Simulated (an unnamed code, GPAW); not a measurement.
# Polarisability and absorbance of two-dimensional TePtSe (model structure), part 2 of 2

Wanted: the polarisability per area and the absorbance of a TePtSe (model structure) sheet. The structure is a model built here, which may or may not match a known phase. The cell is first relaxed with the unnamed code.

GPAW 26.7.0; DFT, RPBE, plane-wave PAW (GPAW data sets), scalar-relativistic, RPA, optical limit.

So far: The starting structure; Relaxation.

## (3) Ground state

First the ground state: is it a metal or has it a gap?

This step: DFT, RPBE, plane-wave PAW (GPAW data sets), scalar-relativistic, ground state (GPAW 26.7.0).

The cell differs from the one that the last finished run ended in (c 28.981 → 18.519 Å).

Input file gs.py:

```python
from ase import Atoms
from ase.dft.bandgap import bandgap
from gpaw import GPAW, PW, FermiDirac

atoms = Atoms(['Pt', 'Te', 'Se'],
              cell=[[3.926247934294, -0.000000002922, 0.000000000000],
                    [-1.963123964616, 3.400230454116, 0.000000000000],
                    [0.000000000000, 0.000000000000, 18.519151030000]],
              scaled_positions=[[0.333333333333, 0.666666666667, 0.503063493600],
                                [0.666666666667, 0.333333333333, 0.427220311800],
                                [0.000000000000, 0.000000000000, 0.572779688200]],
              pbc=[True, True, False])
atoms.calc = GPAW(mode=PW(500), xc='RPBE', kpts={'size': (7, 7, 1), 'gamma': True},
                  occupations=FermiDirac(0.05), maxiter=150, txt='gs.txt')
print('energy (eV)', atoms.get_potential_energy())
print('Fermi level (eV)', atoms.calc.get_fermi_level())
print('valence electrons', atoms.calc.get_number_of_electrons())
print('gap (eV)', bandgap(atoms.calc, output=None)[0])
print('direct gap (eV)', bandgap(atoms.calc, direct=True, output=None)[0])
atoms.calc.write('gs.gpw')
```

Run with:

```
OMP_NUM_THREADS=1 python gs.py
```

Numbers of over 12 decimals in the logs are rounded to 6 here.

Log:

```text
__  _  _
 | _ |_)|_||  |
 |__||  | ||/\| - 26.7.0

Versions:
  Python: 3.12.14
  ASE:    3.29.0
  Numpy:  2.5.5
  Scipy:  1.18.1
  Libxc:  7.0.0

Input parameters:
  mode=PW(ecut=500.0),
  kpts=MonkhorstPack(size=(7, 7, 1), gamma=True),
  maxiter=150,
  occupations=Occupations(name='fermi-dirac', width=0.05, fixmagmom=False),
  xc=XC(name='RPBE')

Diagonalizing LCAO Hamiltonian
Converting LCAO to pw mode

       SePt

             Te

Atoms  # Å, Bohr magnetons
|   | symbol |        x |        y |         z |    initial magnetic moments |
| 0 |     Pt | 0.000000 | 2.266820 |  9.316309 | ( 0.0000,  0.0000,  0.0000) |
| 1 |     Te | 1.963124 | 1.133410 |  7.911757 | ( 0.0000,  0.0000,  0.0000) |
| 2 |     Se | 0.000000 | 0.000000 | 10.607394 | ( 0.0000,  0.0000,  0.0000) |

Unit cell  # Å
| periodic |         x |         y |         z |   lengths |     angles |
|      yes |  3.926248 | -0.000000 |  0.000000 |  3.926248 |  90.000000 |
|      yes | -1.963124 |  3.400230 |  0.000000 |  3.926248 |  90.000000 |
|       no |  0.000000 |  0.000000 | 18.519151 | 18.519151 | 120.000000 |

Number of symmetries: 6
Symmetry operations  # r_c * U_cc + t_c -> r_c
|   | kind |            matrix            |
| 0 |  σ   |  1, 1, 0,  0,-1, 0,  0, 0, 1 |
| 1 |  E   |  1, 0, 0,  0, 1, 0,  0, 0, 1 |
| 2 |  C3  |  0, 1, 0, -1,-1, 0,  0, 0, 1 |
| 3 |  σ   |  0,-1, 0, -1, 0, 0,  0, 0, 1 |
| 4 |  σ   | -1, 0, 0,  1, 1, 0,  0, 0, 1 |
| 5 |  C3  | -1,-1, 0,  1, 0, 0,  0, 0, 1 |

BZ-sampling:
  Number of BZ points: 49
  Number of IBZ points: 8

  Monkhorst-Pack size: [7, 7, 1]
  Monkhorst-Pack shift: [0, 0, 0]

K-points  # in reciprocal-cell coordinates
|   |                                coordinates |     weight |
| 0 | (  0.00000000,   0.00000000,   0.00000000) | 0.02040816 |
| 1 | (  0.14285714,   0.00000000,   0.00000000) | 0.12244898 |
| 2 | (  0.28571429,  -0.14285714,   0.00000000) | 0.12244898 |
| 3 | (  0.28571429,   0.00000000,   0.00000000) | 0.12244898 |
| 4 | (  0.42857143,  -0.14285714,   0.00000000) | 0.24489796 |
| 5 | (  0.42857143,   0.00000000,   0.00000000) | 0.12244898 |
| 6 | (  0.42857143,   0.28571429,   0.00000000) | 0.12244898 |
| 7 | (  0.42857143,   0.42857143,   0.00000000) | 0.12244898 |

Plane wave coefficients: 6305
Cutoff: 500.0 eV

Spin-components: 1 (collinear spins)
Bands:           20
Projectors:      16
Spin-degeneracy: 2
Datatype:        complex128

Parallelization:
  kpt:    1
  domain: 1
  band:   1

Density:
  Valence electrons: 28.0
  Components: 1
  Grid points: [21 21 96]
  Charge: 0.0  # |e|

Potential:
  Grid points: [21 21 96]

species:
  Pt:
    name:    Platinum
    id:
    Z:       78.0
    valence: 16
    core:    62
    charge:  0.0  # [|e|]
    compensation charges:
      type: gauss
      rc: 0.41  # [Å]
      lmax: 2
    cutoffs:
      filter: 2.26  # [Å]
      core: 2.26  # [Å]
    projectors
    | kind |    occ | energy [eV] | rcut [Å] |
    |   6s |  1.000 |      -5.516 |    1.307 |
    |   5p |  6.000 |     -55.971 |    1.371 |
    |   6p |  0.000 |      -0.856 |    1.371 |
    |   5d |  9.000 |      -6.087 |    1.307 |
    |    s |        |      21.695 |    1.307 |
    |    d |        |      21.125 |    1.307 |

    Using partial waves for Pt as LCAO basis

  Te:
    name:    Tellurium
    id:
    Z:       52.0
    valence: 6
    core:    46
    charge:  0.0  # [|e|]
    compensation charges:
      type: gauss
      rc: 0.36  # [Å]
      lmax: 2
    cutoffs:
      filter: 2.09  # [Å]
      core: 3.17  # [Å]
    projectors
    | kind |    occ | energy [eV] | rcut [Å] |
    |   5s |  2.000 |     -15.026 |    1.180 |
    |   5p |  4.000 |      -5.917 |    1.196 |
    |    s |        |      12.185 |    1.180 |
    |    p |        |      21.294 |    1.196 |
    |    d |        |       0.000 |    1.238 |

    Using partial waves for Te as LCAO basis

  Se:
    name:    Selenium
    id:
    Z:       34.0
    valence: 6
    core:    28
    charge:  0.0  # [|e|]
    compensation charges:
      type: gauss
      rc: 0.27  # [Å]
      lmax: 2
    cutoffs:
      filter: 1.77  # [Å]
      core: 2.67  # [Å]
    projectors
    | kind |    occ | energy [eV] | rcut [Å] |
    |   4s |  2.000 |     -17.221 |    0.847 |
    |   4p |  4.000 |      -6.481 |    1.005 |
    |    s |        |       9.991 |    0.847 |
    |    p |        |      20.730 |    1.005 |
    |    d |        |       0.000 |    0.847 |

    Using partial waves for Se as LCAO basis

Reference energy: -751299.521184  # eV

eigensolver:
  PPCG
  Converge bands: occupied
  niter=2

density mixing:
  MSR1-Mixer
  Pratt-step length: 0.05
  Maximum mixing coefficient: 0.75
  Old densities: 10
  SVD Regularization: 0.005
  Good broyden scale: 1.0
  Trust region scale: 1.0
  Backstep threshold: 4.0
  History deletion threshold: 6.0
  Fourier metric: weight=20.0, sigma=0.015

occupation numbers:
  Fermi-Dirac:
    width: 0.0500  # eV

poisson solver:
  ecut: 4000.0  # eV

xc functional:
  name: RPBE with 2 nearest neighbor stencil

convergence criteria:
- Maximum [total energy] change in last 3 cyles: 0.0005 eV / valence electron
- Maximum integral of absolute [dens]ity change: 0.0001 electrons / valence electron
- Maximum integral of absolute [eigenst]ate change: 4e-08 eV^2 / valence electron
maximum number of iterations: 150

SCF iterations
|iter     |      energy | eigst |  dens |
|iter:   1||  -13.730416 | +0.21 |       |
|iter:   2||  -13.443805 | -1.43 | -1.10 |
|iter:   3||  -13.016020 | -1.38 | -1.16 |
|iter:   4||  -13.057012 | -2.02 | -1.52 |
|iter:   5||  -13.006608 | -1.99 | -1.62 |
|iter:   6||  -12.983505 | -2.64 | -1.82 |
|iter:   7||  -12.983776 | -3.61 | -2.57 |
|iter:   8||  -12.983952c| -4.06 | -3.03 |
|iter:   9||  -12.983967c| -4.63 | -3.71 |
|iter:  10||  -12.983969c| -5.04 | -4.31c|
|iter:  11||  -12.983970c| -5.49 | -4.70c|
|iter:  12||  -12.983970c| -5.88 | -5.17c|
|iter:  13||  -12.983970c| -6.36 | -5.77c|
|iter:  14||  -12.983970c| -6.77 | -6.21c|
|iter:  15||  -12.983970c| -7.23 | -6.44c|
|iter:  16||  -12.983970c| -7.56c| -6.78c|

Converged in 16 steps
Energy contributions relative to reference atoms: (reference = -751299.521184)

Energy contributions:
  Kinetic:          -3.373610
  Coulomb:          -0.116631
  Zero:             -0.376514
  External:          0.000000
  Xc:               -9.117213
  Entropy:          -0.000006
  Spinorbit:         0.000000
  ----------------------------
  Free energy:     -12.983973
  Extrapolated:    -12.983970

dipole moment: (-6.378173, -12.981302, -0.082046)  # |e|*Ang

Fermi level: -1.151
Eigenvalues  # (at kpt = [0.000, 0.000, 0.000])
| band index |      eig [eV] | occ [0-2] |
|          0 |       -54.498 |     2.000 |
|        ... |               |           |
|          6 |        -6.518 |     2.000 |
|          7 |        -6.494 |     2.000 |
|          8 |        -4.619 |     2.000 |
|          9 |        -4.619 |     2.000 |
|         10 |        -3.235 |     2.000 |
|         11 |        -2.152 |     2.000 |
|         12 |        -1.695 |     2.000 |
|         13 |        -1.695 |     2.000 |
|         14 |         0.909 |     0.000 |
|         15 |         0.909 |     0.000 |
|         16 |         2.213 |     0.000 |
|         17 |         3.166 |     0.000 |
|         18 |         3.294 |     0.000 |
|         19 |         3.718 |     0.000 |

Gap: 1.099 eV
Transition (v -> c):
  (s=0, k=0, n=13, [0.00, 0.00, 0.00]) -> (s=0, k=6, n=14, [0.43, 0.29, 0.00])
Direct/indirect transitions are different
Direct gap: 1.410 eV
Transition at: (s=0, k=2, n=13, [0.29, -0.14, 0.00])
vacuum-level: 3.515  # V

--- standard output ---
energy (eV) -12.983970
Fermi level (eV) -1.151381
valence electrons 28.0
gap (eV) 1.099037
direct gap (eV) 1.409502
```

Numbers from this step:

* energy: -12.98 eV
* Fermi energy: -1.151 eV
* gap on the k-mesh: 1.099 eV
* direct gap on the mesh: 1.410 eV
* electrons: 28

There is a gap, 1.10 eV on this mesh (points off the mesh can give less), so no carriers' term is needed.

## (4) Bands for the response

At the fixed density, many empty bands are solved on the mesh of the response, since the spectrum sums over them.

This step: DFT, RPBE, plane-wave PAW (GPAW data sets), scalar-relativistic, bands at fixed density (GPAW 26.7.0).

Input file nscf.py:

```python
from ase.dft.bandgap import bandgap
from gpaw import GPAW, FermiDirac

calc = GPAW('gs.gpw').fixed_density(kpts={'size': (24, 24, 1), 'gamma': True}, nbands=60, convergence={'bands': 54},
                                    occupations=FermiDirac(0.001), txt='nscf.txt')
print('gap (eV)', bandgap(calc, output=None)[0])
print('direct gap (eV)', bandgap(calc, direct=True, output=None)[0])
print('top band over the Fermi level (eV)', min(calc.get_eigenvalues(kpt=k)[53] for k in range(len(calc.get_ibz_k_points()))) - calc.get_fermi_level())
calc.write('full.gpw', mode='all')
```

Run with:

```
OMP_NUM_THREADS=1 python nscf.py
```

Log:

```text
Diagonalizing LCAO Hamiltonian
Converting LCAO to pw mode
convergence criteria:
- Maximum integral of absolute [eigenst]ate change: 4e-08 eV^2 / valence electron
maximum number of iterations: 150

SCF iterations
|iter     |      energy | eigst |  dens |
|iter:   1||             | +3.56 |       |
|iter:   2||             | +2.12 |       |
|iter:   3||             | +1.15 |       |
|iter:   4||             | -0.03 |       |
|iter:   5||             | -1.04 |       |
|iter:   6||             | -1.89 |       |
|iter:   7||             | -2.64 |       |
|iter:   8||             | -3.39 |       |
|iter:   9||             | -4.08 |       |
|iter:  10||             | -4.79 |       |
|iter:  11||             | -5.43 |       |
|iter:  12||             | -6.09 |       |
|iter:  13||             | -6.67 |       |
|iter:  14||             | -7.21 |       |
|iter:  15||             | -7.57c|       |
SCF steps: 15
  __  _  _
 | _ |_)|_||  |
 |__||  | ||/\| - 26.7.0

Versions:
  Python: 3.12.14
  ASE:    3.29.0
  Numpy:  2.5.5
  Scipy:  1.18.1
  Libxc:  7.0.0

Input parameters:
  mode=PW(ecut=500.0),
  convergence={'bands': 54},
  gpts=array([21, 21, 96]),
  kpts=MonkhorstPack(size=(24, 24, 1), gamma=True),
  maxiter=150,
  nbands=60,
  occupations=Occupations(name='fermi-dirac', width=0.001, fixmagmom=False),
  parallel={},
  xc=XC(name='RPBE')

--- standard output ---
gap (eV) 1.060069
direct gap (eV) 1.162905
top band over the Fermi level (eV) 17.315487
```

This step gave:

| Item | Value |
| --- | --- |
| gap on the k-mesh | 1.060 eV |
| direct gap on the mesh | 1.163 eV |

## (5) Dielectric function, RPA

Local fields let the induced charge screen the field inside the cell, which as a rule lowers ε, most along directions where the density is uneven.

This step: DFT, RPBE, plane-wave PAW (GPAW data sets), scalar-relativistic, RPA, optical limit (GPAW 26.7.0).

Input file df.py:

```python
from gpaw.response.df import DielectricFunction

df = DielectricFunction('full.gpw', frequencies={'type': 'nonlinear', 'domega0': 0.03, 'omega2': 8},
                        ecut=50,
                        eta=0.05,
                        nbands=54,
                        truncation='2D',
                        txt='df.txt')
for direction in ['x', 'z']:
    df.get_polarizability(xc='RPA', direction=direction, filename=f'df_{direction}.csv')
```

Run with:

```
OMP_NUM_THREADS=1 python df.py
```

Log:

```text
Using integrator: PointIntegrator
NonLinearFrequencyDescriptor(from 0.000 to 73.623 eV, 511 points)
Nonperiodic BCs:  [False False  True]
Using integrator: PointIntegrator
NonLinearFrequencyDescriptor(from 0.000 to 73.623 eV, 511 points)
Nonperiodic BCs:  [False False  True]

Calculating chi0 body with:
    Ground state adapter containing:
    Number of spins: 1
    Number of kpoints: 576
    Number of irreducible kpoints: 61
    Number of completely occupied states: 14
    Number of partially occupied states: 14

    Linear response parametrization:
    q_c: [0.0, 0.0, 0.0]
    Number of frequency points: 511
    Planewave cutoff: 50.0
    Number of bands: 54
    Number of planewaves: 201
    Broadening (eta): 0.05

Integrating chi0 body.

Symmetries of q_c:
    Direct symmetries (Uq -> q): 6
    Indirect symmetries (TUq -> q): 6
In total 12 allowed symmetries.

61 groups of equivalent kpoints. 89.409722% reduction.

Integral kind: spectral function

Calculating chi0 optical extensions with:
    Ground state adapter containing:
    Number of spins: 1
    Number of kpoints: 576
    Number of irreducible kpoints: 61
    Number of completely occupied states: 14
    Number of partially occupied states: 14

    Linear response parametrization:
    Number of frequency points: 511
    Planewave cutoff: 50.0
    Number of bands: 54
    Number of planewaves: 201
    Broadening (eta): 0.05
Integrating chi0 head and wings.

Symmetries of q_c:
    Direct symmetries (Uq -> q): 6
    Indirect symmetries (TUq -> q): 6
In total 12 allowed symmetries.

61 groups of equivalent kpoints. 89.409722% reduction.

Integral kind: spectral function wings
```

Numbers from this step:

```
static polarisability along x : 8.608 Å
```

The absorbance of the free sheet, E ∥ x has structure finer than the step of the table below, so its rows give means over 0.5 eV, whole bins alone (the curve runs from 0 to 17.3 eV). Peaks (eV: height): 1.70: 12.7, 2.62: 12.5, 3.43: 11.3, 5.71: 19.2, 6.44: 14.6, 10.95: 9.39.

Sum at mesh points, not converged in k; values under the direct gap are tails of Lorentzian lines. Table of absorbance of the free sheet, E ∥ x by photon energy; means over each step:

| photon energy (eV) | absorbance of the free sheet, E ∥ x (%) |
| --- | --- |
| 0.5 | 0.0612 |
| 1.0 | 1.95 |
| 1.5 | 10.4 |
| 2.0 | 9.66 |
| 2.5 | 10.1 |
| 3.0 | 9.55 |
| 3.5 | 8.73 |
| 4.0 | 6.22 |
| 4.5 | 6.01 |
| 5.0 | 7.14 |
| 5.5 | 14.9 |
| 6.0 | 14.8 |
| 6.5 | 11.7 |
| 7.0 | 5.69 |
| 7.5 | 5.14 |
| 8.0 | 4.11 |
| 8.5 | 4.51 |
| 9.0 | 5.81 |
| 9.5 | 5.82 |
| 10.0 | 6.30 |
| 10.5 | 7.24 |
| 11.0 | 8.11 |
| 11.5 | 7.22 |
| 12.0 | 6.05 |
| 12.5 | 6.20 |
| 13.0 | 5.26 |
| 13.5 | 4.96 |
| 14.0 | 5.15 |
| 14.5 | 4.38 |
| 15.0 | 4.77 |
| 15.5 | 4.80 |
| 16.0 | 4.18 |
| 16.5 | 3.47 |
| 17.0 | 3.41 |

The Im polarisability per area has structure finer than the step of the table below, so its rows give means over 0.5 eV, whole bins alone (the curve runs from 0 to 17.3 eV). Peaks (eV: height): E ∥ x 1.52: 13.9, 2.62: 8.63, 3.18: 5.95, 5.71: 6.61; E ∥ z 11.87: 0.355, 12.92: 0.294, 16.75: 0.497.

Sum at mesh points, not converged in k; values under the direct gap are tails of Lorentzian lines. Im polarisability per area against photon energy; means over each step:

| photon energy (eV) | E ∥ x (Å) | E ∥ z (Å) |
| --- | --- | --- |
| 0.5 | 0.170 | 3.4e-4 |
| 1.0 | 2.83 | 0.00137 |
| 1.5 | 12.1 | 0.00816 |
| 2.0 | 8.57 | 0.0329 |
| 2.5 | 7.08 | 0.0420 |
| 3.0 | 5.57 | 0.0253 |
| 3.5 | 4.35 | 0.0508 |
| 4.0 | 2.62 | 0.0457 |
| 4.5 | 2.23 | 0.0600 |
| 5.0 | 2.42 | 0.0818 |
| 5.5 | 5.06 | 0.105 |
| 6.0 | 4.63 | 0.111 |
| 6.5 | 3.27 | 0.117 |
| 7.0 | 1.36 | 0.116 |
| 7.5 | 1.14 | 0.132 |
| 8.0 | 0.843 | 0.144 |
| 8.5 | 0.872 | 0.133 |
| 9.0 | 1.08 | 0.146 |
| 9.5 | 1.02 | 0.175 |
| 10.0 | 1.06 | 0.185 |
| 10.5 | 1.17 | 0.183 |
| 11.0 | 1.26 | 0.180 |
| 11.5 | 1.07 | 0.252 |
| 12.0 | 0.844 | 0.290 |
| 12.5 | 0.832 | 0.258 |
| 13.0 | 0.672 | 0.273 |
| 13.5 | 0.607 | 0.238 |
| 14.0 | 0.611 | 0.228 |
| 14.5 | 0.497 | 0.260 |
| 15.0 | 0.525 | 0.278 |
| 15.5 | 0.511 | 0.339 |
| 16.0 | 0.429 | 0.432 |
| 16.5 | 0.343 | 0.466 |
| 17.0 | 0.327 | 0.448 |

## (6) Outcome

```
static polarisability along x : 8.61 Å
```

In words: At this level (RPBE, RPA) the TePtSe sheet has a static in-plane polarisability of 8.61 Å and absorbs 8.0 % of green light at normal incidence. On the mesh the gap is 1.06 eV and the least direct gap 1.16 eV, so on this mesh the band edges lie at different points. Excitons and phonon-assisted transitions are missing; RPBE gaps are as a rule too small, which pulls the onset down and the polarisability up. Spin-orbit coupling is left out although heavy atoms are present. The curves end at 17 eV, about where the summed bands run out. GPAW gives the polarisability directly, with the Coulomb interaction cut off across the sheet. In this version of GPAW the matrix elements of the optical limit are incomplete, which can lower ε − 1 by up to a tenth where first-row anions or d states rule, and shift it by more in d metals. The sum runs over mesh points 0.08 Å⁻¹ apart with no interpolation, so peaks are partly noise of the mesh; over so small a direct gap single mesh points weigh heavily, so ε∞, n and their changes from run to run can be far off.

[Machine, clock and banner lines and Python warnings are left out of the logs.]

[Logs are printed without paths, hosts, clocks, repeated set-up lines and the standing remarks that a program may print on its own settings, such as how far it seeks lower states.]

[Hosts, paths, dates, database ids (printed as entryN), source tags and the programs' standing remarks are cut or masked in the printed files.]
